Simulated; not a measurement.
# Preparing GaN (F-43m) as a host crystal

Before any defect goes in: GaN (F-43m) at rest, and how it screens a charge.

Program: an electronic-structure code. Level of theory: plane-wave PAW DFT, r2SCAN; relaxation of the host's cell and atoms; PAW set soft_1, in the first sound run; inputs show where later runs differ. Results are calculated unless marked as measured.

Report form: the programs' logs are mostly left out.

## 1. Starting point

It takes space group F-43m (No. 216, cubic). The conventional cell has a = 4.500 Å, b = 4.500 Å, c = 4.500 Å, α = 90.00°, β = 90.00°, γ = 90.00°. Ga has 4 N at 1.95 Å nearest. N has 4 Ga at 1.95 Å nearest. Farther neighbours and most contacts between anions are not listed.

## 2. Host cell relaxation

Lattice and positions are set free, within the symmetry that the program keeps.

The input, cell/input.yaml:

```yaml
crystal:
  lattice:
    - [0.0, 2.25, 2.25]
    - [2.25, 0.0, 2.25]
    - [2.25, 2.25, 0.0]
  atoms:
    - { symbol: Ga, position: [0.0, 0.0, 0.0] }
    - { symbol: "N", position: [0.25, 0.25, 0.25] }
basis:
  ecutwfc: 500
  xc_grid: 2
hamiltonian:
  xc: r2scan
  pseudopotentials: { kind: paw, paw: { folder: soft_1 } }
kpoints:
  mp_grid: { grid: [11, 11, 11] }
scf:
  occupations: { method: fixed }
  max_iter: 100
relax:
  f_tol: 0.005
  max_steps: 60
  cell: {}
output:
  forces: true
  stress: true
checkpoint:
  write: "../cell.run"
  compress: false
  write_wavefunctions: false
  write_every: 100000
```

Command:

```sh
$ dft run input.yaml --threads 32 --pin off --max-ram 84787MiB --backend cuda --events-out ev --progress --plain --runs-dir out --max-vram 78GiB
```

Wall time 3.5 s (1 × NVIDIA GB200 with 32 threads of Arm Neoverse V2, shared host); peak memory 1.1 GiB; 6.9 s of CPU time.

Little changed from the start: no atom moved by 0.005 Å and no cell edge by 0.1 %.

This step gave:

| Item | Value |
| --- | --- |
| pressure | -0.004197 GPa |

## 3. Dielectric tensors of the host

The response to a uniform electric field gives the electronic dielectric tensor.

This step: plane-wave PAW DFPT, PBEsol; dielectric tensors, Born charges and zone-centre modes of the host; PAW set soft_1.

The input, eps/input.yaml:

```yaml
crystal:
  lattice:
    - [0.0, 2.2490969496, 2.2490969496]
    - [2.2490969496, 0.0, 2.2490969496]
    - [2.2490969496, 2.2490969496, 0.0]
  atoms:
    - { symbol: Ga, position: [0.0, 0.0, 0.0] }
    - { symbol: "N", position: [0.25, 0.25, 0.25] }
basis:
  ecutwfc: 420
hamiltonian:
  xc: pbesol
  pseudopotentials: { kind: paw, paw: { folder: soft_1 }, xc_functional: pbe }
kpoints:
  mp_grid: { grid: [9, 9, 9] }
scf:
  occupations: { method: fixed }
  max_iter: 100
phonons:
  method: dfpt
  dielectric: true
  rigid_motions: translations
```

Run time: 8.7 s. Hardware: 1 × NVIDIA GB200 with 32 threads; peak memory 1.4 GiB.

Electronic dielectric tensor:

```
6.00 0.00 0.00
0.00 6.00 0.00
0.00 0.00 6.00
```

Static dielectric tensor:

```
10.56  0.00  0.00
 0.00 10.56  0.00
 0.00  0.00 10.56
```

The electronic dielectric tensor is isotropic, 6.00. The static dielectric tensor is isotropic, 10.56.

## 4. Host on a dense mesh

This step: plane-wave PAW DFT, r2SCAN; single point of the defect-free host, a test of the k-point sampling; PAW set soft_1.

The input, dense/input.yaml:

```yaml
crystal:
  lattice:
    - [0.0, 2.2490969496, 2.2490969496]
    - [2.2490969496, 0.0, 2.2490969496]
    - [2.2490969496, 2.2490969496, 0.0]
  atoms:
    - { symbol: Ga, position: [0.0, 0.0, 0.0] }
    - { symbol: "N", position: [0.25, 0.25, 0.25] }
basis:
  ecutwfc: 500
  xc_grid: 2
hamiltonian:
  xc: r2scan
  pseudopotentials: { kind: paw, paw: { folder: soft_1 } }
kpoints:
  mp_grid: { grid: [11, 11, 11] }
scf:
  occupations: { method: fermi_dirac, width: 0.01 }
  max_iter: 100
  lower_state_search: "off"
checkpoint:
  write: "../dense.run"
  compress: false
  write_wavefunctions: false
  write_every: 100000
```

It took 2.3 s on 1 × NVIDIA GB200 with 32 threads; peak memory 1.1 GiB.

## 5. Defect free supercell at the zone centre

The supercell is run at the zone centre, to see how far that sampling misses the dense mesh.

System of this step: GaN (F-43m). The cell holds 54 atoms: 27 Ga and 27 N. Its edges and angles: a = 9.542 Å, b = 9.542 Å, c = 9.542 Å, α = 60.0°, β = 60.0°, γ = 60.0°.

The input, pristine.sampling_gamma/input.yaml:

```yaml
crystal:
  lattice:
    - [0.0, 6.7472908487, 6.7472908487]
    - [6.7472908487, 0.0, 6.7472908487]
    - [6.7472908487, 6.7472908487, 0.0]
  atoms:
    - { symbol: Ga, position: [0.0, 0.0, 0.0] }
    - { symbol: "N", position: [0.0833333333, 0.0833333333, 0.0833333333] }
    - { symbol: Ga, position: [0.0, 0.0, 0.3333333333] }
    - { symbol: "N", position: [0.0833333333, 0.0833333333, 0.4166666667] }
    - { symbol: Ga, position: [0.0, 0.0, 0.6666666667] }
    - { symbol: "N", position: [0.0833333333, 0.0833333333, 0.75] }
    - { symbol: Ga, position: [0.0, 0.3333333333, 0.0] }
    - { symbol: "N", position: [0.0833333333, 0.4166666667, 0.0833333333] }
    - { symbol: Ga, position: [0.0, 0.3333333333, 0.3333333333] }
    - { symbol: "N", position: [0.0833333333, 0.4166666667, 0.4166666667] }
    - { symbol: Ga, position: [0.0, 0.3333333333, 0.6666666667] }
    - { symbol: "N", position: [0.0833333333, 0.4166666667, 0.75] }
    - { symbol: Ga, position: [0.0, 0.6666666667, 0.0] }
    - { symbol: "N", position: [0.0833333333, 0.75, 0.0833333333] }
    - { symbol: Ga, position: [0.0, 0.6666666667, 0.3333333333] }
    - { symbol: "N", position: [0.0833333333, 0.75, 0.4166666667] }
    - { symbol: Ga, position: [0.0, 0.6666666667, 0.6666666667] }
    - { symbol: "N", position: [0.0833333333, 0.75, 0.75] }
    - { symbol: Ga, position: [0.3333333333, 0.0, 0.0] }
    - { symbol: "N", position: [0.4166666667, 0.0833333333, 0.0833333333] }
    - { symbol: Ga, position: [0.3333333333, 0.0, 0.3333333333] }
    - { symbol: "N", position: [0.4166666667, 0.0833333333, 0.4166666667] }
    - { symbol: Ga, position: [0.3333333333, 0.0, 0.6666666667] }
    - { symbol: "N", position: [0.4166666667, 0.0833333333, 0.75] }
    - { symbol: Ga, position: [0.3333333333, 0.3333333333, 0.0] }
    - { symbol: "N", position: [0.4166666667, 0.4166666667, 0.0833333333] }
    - { symbol: Ga, position: [0.3333333333, 0.3333333333, 0.3333333333] }
    - { symbol: "N", position: [0.4166666667, 0.4166666667, 0.4166666667] }
    - { symbol: Ga, position: [0.3333333333, 0.3333333333, 0.6666666667] }
    - { symbol: "N", position: [0.4166666667, 0.4166666667, 0.75] }
    - { symbol: Ga, position: [0.3333333333, 0.6666666667, 0.0] }
    - { symbol: "N", position: [0.4166666667, 0.75, 0.0833333333] }
    - { symbol: Ga, position: [0.3333333333, 0.6666666667, 0.3333333333] }
    - { symbol: "N", position: [0.4166666667, 0.75, 0.4166666667] }
    - { symbol: Ga, position: [0.3333333333, 0.6666666667, 0.6666666667] }
    - { symbol: "N", position: [0.4166666667, 0.75, 0.75] }
    - { symbol: Ga, position: [0.6666666667, 0.0, 0.0] }
    - { symbol: "N", position: [0.75, 0.0833333333, 0.0833333333] }
    - { symbol: Ga, position: [0.6666666667, 0.0, 0.3333333333] }
    - { symbol: "N", position: [0.75, 0.0833333333, 0.4166666667] }
    - { symbol: Ga, position: [0.6666666667, 0.0, 0.6666666667] }
    - { symbol: "N", position: [0.75, 0.0833333333, 0.75] }
    - { symbol: Ga, position: [0.6666666667, 0.3333333333, 0.0] }
    - { symbol: "N", position: [0.75, 0.4166666667, 0.0833333333] }
    - { symbol: Ga, position: [0.6666666667, 0.3333333333, 0.3333333333] }
    - { symbol: "N", position: [0.75, 0.4166666667, 0.4166666667] }
    - { symbol: Ga, position: [0.6666666667, 0.3333333333, 0.6666666667] }
    - { symbol: "N", position: [0.75, 0.4166666667, 0.75] }
    - { symbol: Ga, position: [0.6666666667, 0.6666666667, 0.0] }
    - { symbol: "N", position: [0.75, 0.75, 0.0833333333] }
    - { symbol: Ga, position: [0.6666666667, 0.6666666667, 0.3333333333] }
    - { symbol: "N", position: [0.75, 0.75, 0.4166666667] }
    - { symbol: Ga, position: [0.6666666667, 0.6666666667, 0.6666666667] }
    - { symbol: "N", position: [0.75, 0.75, 0.75] }
basis:
  ecutwfc: 500
  xc_grid: 2
hamiltonian:
  xc: r2scan
  pseudopotentials: { kind: paw, paw: { folder: soft_1 } }
kpoints:
  mp_grid: { grid: [1, 1, 1] }
scf:
  occupations: { method: fermi_dirac, width: 0.01 }
  max_iter: 100
  lower_state_search: "off"
checkpoint:
  write: "../pristine.sampling_gamma.run"
  compress: false
  write_wavefunctions: false
  write_every: 100000
```

The job ended after 3.4 s (1 × NVIDIA GB200 with 32 threads; peak memory 1.2 GiB; 2.9 s of CPU time).

## 6. Defect free supercell at the quarter point

The supercell is run at one point off the zone centre, to see how far that sampling misses the dense mesh.

pristine.sampling_quarter/input.yaml, as its differences from pristine.sampling_gamma/input.yaml of step 5:

```diff
@@ -67,3 +67,3 @@
 kpoints:
-  mp_grid: { grid: [1, 1, 1] }
+  mp_grid: { grid: [1, 1, 1], shift: [0.25, 0.25, 0.25] }
 scf:
@@ -73,3 +73,3 @@
 checkpoint:
-  write: "../pristine.sampling_gamma.run"
+  write: "../pristine.sampling_quarter.run"
   compress: false
```

The job ended after 3.3 s (1 × NVIDIA GB200 with 32 threads; peak memory 1.4 GiB).

## 7. What came out

| Item | Value |
| --- | --- |
| primitive cell vectors, lengths | 3.181, 3.181, 3.181 Å |
| electronic dielectric constant | 6.00 |
| static dielectric constant | 10.56 |
| gap on the k-mesh of the response run (PBEsol) | 1.70 eV |
| energy an atom at the zone centre alone less that on the dense mesh | 0.142 eV |
| energy an atom at one point at (¼, ¼, ¼) less that on the dense mesh | 0.067 eV |

**Reading.** The k-mesh can miss the band edges, so this gap is an upper bound at this level. All at zero temperature.

[Logs are printed without paths, hosts, clocks, repeated set-up lines and the standing remarks that a program may print on its own settings, such as how far it seeks lower states.]

[Hosts, paths, dates, database ids (printed as entryN), source tags and the programs' standing remarks are cut or masked in the printed files.]

[Runs of the host that timed out are not shown.]

[For some hosts the program warned that the k-mesh of the response run may be too coarse for force constants and the static dielectric constant; such warnings are not always shown.]

[The program warned that the k-mesh of a response run behind this text may be too coarse: force constants, and the static dielectric constant and all else formed from them, are not shown converged.]
